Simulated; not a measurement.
# HfO2 (P2_1/c):H_i (bond centre, by O), thermodynamic levels from a 96-atom cell, part 2 of 2

Charge states of H_i (bond centre, by O) in HfO2 (P2_1/c), set against the band edges. Model: a cell of 96 host atoms with 1 H put in.

Place-levels on r2SCAN runs: charge-transition levels and formation energies with image-charge correction and potential alignment at the atomic sites; PAW set soft_1.

So far. Step 3 (place-levels, r2SCAN): Under r2SCAN the gap is 4.60 eV, (+1/0) 4.60, (0/−1) 4.74 (outside the gap) (with band filling) eV.

## Step 4: Effect of the sampling

The relaxations' own energies give the levels at their sampling, for comparison.

Input file levels.relax_mesh.yaml:

```yaml
host:
  run: host.relax.run
  levels_from: { run: edges.relax.run }
states: [qm1.relax.run, q0_M1.relax.run, qp1.relax.run, qm1_M2.relax.run]
chemical_potentials:
  H:
    energy: -15.945394
    dataset: "<sha256 of the dataset>"
```

Run with:

```console
> dft place-levels levels.relax_mesh.yaml -- --threads 6 --pin off --max-ram 37683MiB
```

Numbers of over 12 decimals in the logs are rounded to 6 here.

What it wrote:

```text
(+1/0) 4.602 eV above the valence edge, in the conduction band
[...]
formation energy of charge +1: -1.842 eV with the Fermi level at the valence edge
formation energy of charge 0: +2.760 eV with the Fermi level at the valence edge
formation energy of charge -1: +7.424 eV with the Fermi level at the valence edge
  edges by r2scan of host.levels_from (edges.relax.run), its mesh sampled to repeats of 30.69 Å (the valence edge +0.096 eV and the conduction edge -0.182 eV from those of the host's own run), gap 4.596 eV; the host is sampled to repeats of 14.56 Å
[... the lines on each state left out ...]
```

The job ended after 0.21 s (6 threads of AMD EPYC 7R13 (Zen 3), shared host).

Levels between neighbouring charges, in eV above the valence top:

|  | gap (eV) | (+1/0) | (0/−1) |
| --- | --- | --- | --- |
| one point at (¼, ¼, ¼) | 4.60 | 4.60 | 4.66 |
| a 2×2×2 shifted mesh | 4.60 | 4.60 | 4.74 |

Going from one point at (¼, ¼, ¼) to a 2×2×2 shifted mesh moves the levels that carry no band-filling term by up to 0.00 eV and formation energies against the elements by up to 0.07 eV; band-filling terms, which differ between samplings, are in these energies.

## Step 5: Placing the levels, PBEsol

PBEsol on the same structure is run to see how far the result rests on the functional, though not on the errors that semilocal functionals share; the sampling changes too, to one point at (¼, ¼, ¼), so differences hold both changes.

Input file qm1.pbesol/input.yaml:

```yaml
crystal:
  checkpoint: "../qm1.relax.run"
  host: checkpoint
total_charge: -1
basis:
  ecutwfc: 420
  xc_grid: 2
hamiltonian:
  xc: pbesol
  pseudopotentials: { kind: paw, paw: { folder: soft_1 }, xc_functional: pbe }
kpoints:
  mp_grid: { grid: [1, 1, 1], shift: [0.25, 0.25, 0.25] }
scf:
  occupations: { method: fermi_dirac, width: 0.01 }
  max_iter: 100
output:
  forces: true
  eigenvalues: true
  charged_corrections:
    epsilon: [[5.04, 0.0, 0.14], [0.0, 5.07, 0.0], [0.14, 0.0, 4.75]]
    static_epsilon: [[20.65, 0.0, 1.35], [0.0, 18.84, 0.0], [1.35, 0.0, 15.26]]
    defect_position: [0.586124, 0.656826, 0.38854]
  eigenstates: { localisation: true }
  populations: true
  band_densities: [{ bands: [v1, v1] }, { bands: [c1, c1] }]
  write_density: true
  write_potential: true
  volumetric_format: npy
  elf: true
checkpoint:
  write: "../qm1.pbesol.run"
  compress: false
  write_wavefunctions: false
  write_every: 100000
```

Wall time 6.2 s (1 × NVIDIA H100 80GB HBM3 with 6 threads); peak memory 1.6 GiB.

Input file levels.pbesol.yaml:

```yaml
host:
  run: host.pbesol.run
states: [qm1.pbesol.run, q0_M1.pbesol.run, qp1.pbesol.run, qm1_M2.pbesol.run]
geometry_from:
  qm1.pbesol.run: qm1.relax.run
  q0_M1.pbesol.run: q0_M1.relax.run
  qp1.pbesol.run: qp1.relax.run
  qm1_M2.pbesol.run: qm1_M2.relax.run
  host.pbesol.run: host.relax.run
chemical_potentials:
  H:
    energy: -15.609228
    dataset: "<sha256 of the dataset>"
```

Run with:

```console
> dft place-levels levels.pbesol.yaml -- --threads 6 --pin off --max-ram 37683MiB
```

What it wrote:

```text
(+1/0) 4.111 eV above the valence edge, in the conduction band; not on the lower envelope
[...]
(+1/-1) 4.047 eV above the valence edge (+4.138 eV without the band-filling correction), in the conduction band: charges between them are lowest nowhere
formation energy of charge +1: -1.768 eV with the Fermi level at the valence edge
formation energy of charge 0: +2.343 eV with the Fermi level at the valence edge
formation energy of charge -1: +6.325 eV with the Fermi level at the valence edge
  edges by pbesol, gap 3.982 eV; the host is sampled to repeats of 14.56 Å
[... the lines on each state left out ...]
```

It took 0.28 s on 6 threads.

Under PBEsol the gap is 3.98 eV, (+1/0) 4.11 (outside the gap), (0/−1) 3.98 (with band filling) eV.

## Step 6: Cost and result

Levels between neighbouring charges, in eV above each run's own valence top:

|  | gap (eV) | (+1/0) | (0/−1) | GPU time a state at this stage (restarts are quicker than cold starts) |
| --- | --- | --- | --- | --- |
| r2SCAN, 2×2×2 shifted mesh | 4.60 | 4.60 | 4.74 | 31 s |
| PBEsol on r2SCAN structures, (¼, ¼, ¼) | 3.98 | 4.11 | 3.98 | 12 s |

## Step 7: Outcome

```json
{
  "gap of the host": "4.60 eV (r2SCAN)",
  "level (plus 1/0)": "4.60 eV above the valence top, at the conduction bottom",
  "level (0/minus 1)": "4.74 eV above the valence top, past the conduction bottom (4.84 eV above the valence top without the band-filling term)",
  "lowest of the charges placed, just above the valence top (0.02 eV)": "+1",
  "lowest of the charges placed, just below the conduction bottom (0.02 eV)": "+1",
  "lowest formation energy at mid-gap of the charges run, Hf-rich": "0.46 eV",
  "lowest formation energy at mid-gap of the charges run, O-rich": "0.46 eV"
}
```

**Reading.** Of the charges placed (−1, 0 and +1), +1 is the lowest from 0.02 eV above the valence top to 0.02 eV below the conduction bottom, a gap of 4.60 eV. (+1/0) lies 0.00 eV from a band edge, less than the doubt on such levels. Charges above +1 were not placed, so these runs say nothing of levels that involve them. States placed: +1 at 0 μB; 0 at 1 μB; −1 at 0 μB and 2 μB. Other spin states or structures, where not listed, weren't placed. The program finds carriers beyond a band edge of the host and adds a band-filling term at charge −1 (-0.10 eV); steps to such a charge show no bound level, and a defect level inside a band would be read the same way. At charge −1, 0 and +1 the atom put in ends up to 1.7 Å from its starting place, so the name tells the start alone and the levels can join different sites. H is taken at its element; compounds, which aren't counted here, bound the chemical potentials and would shift these formation energies. Going from one point at (¼, ¼, ¼) to a 2×2×2 shifted mesh moves the levels that carry no band-filling term by up to 0.00 eV and formation energies against the elements by up to 0.07 eV; band-filling terms, which differ between samplings, are in these energies. Limits: r2SCAN makes the gap too small and tends to spread out bound carriers; where a gas molecule sets a chemical potential or the host's formation energy, its binding is uncorrected; spin–orbit coupling, which can matter with heavy atoms, is left out; force components of up to 0.13 eV/Å remain in a run at the final settings.

[Logs are printed without paths, hosts, clocks, repeated set-up lines and the standing remarks that a program may print on its own settings, such as how far it seeks lower states.]

[Hosts, paths, dates, database ids (printed as entryN), source tags and the programs' standing remarks are cut or masked in the printed files.]

[Where a table of states has a column of steps, it counts the stored structures, which are thinned; the runs took as many ionic steps or more.]

[A defect's name tells the site on which it was built; relaxed atoms can leave that site.]

[For some hosts the program warned that the k-mesh of the response run may be too coarse for force constants and the static dielectric constant; such warnings are not shown here.]
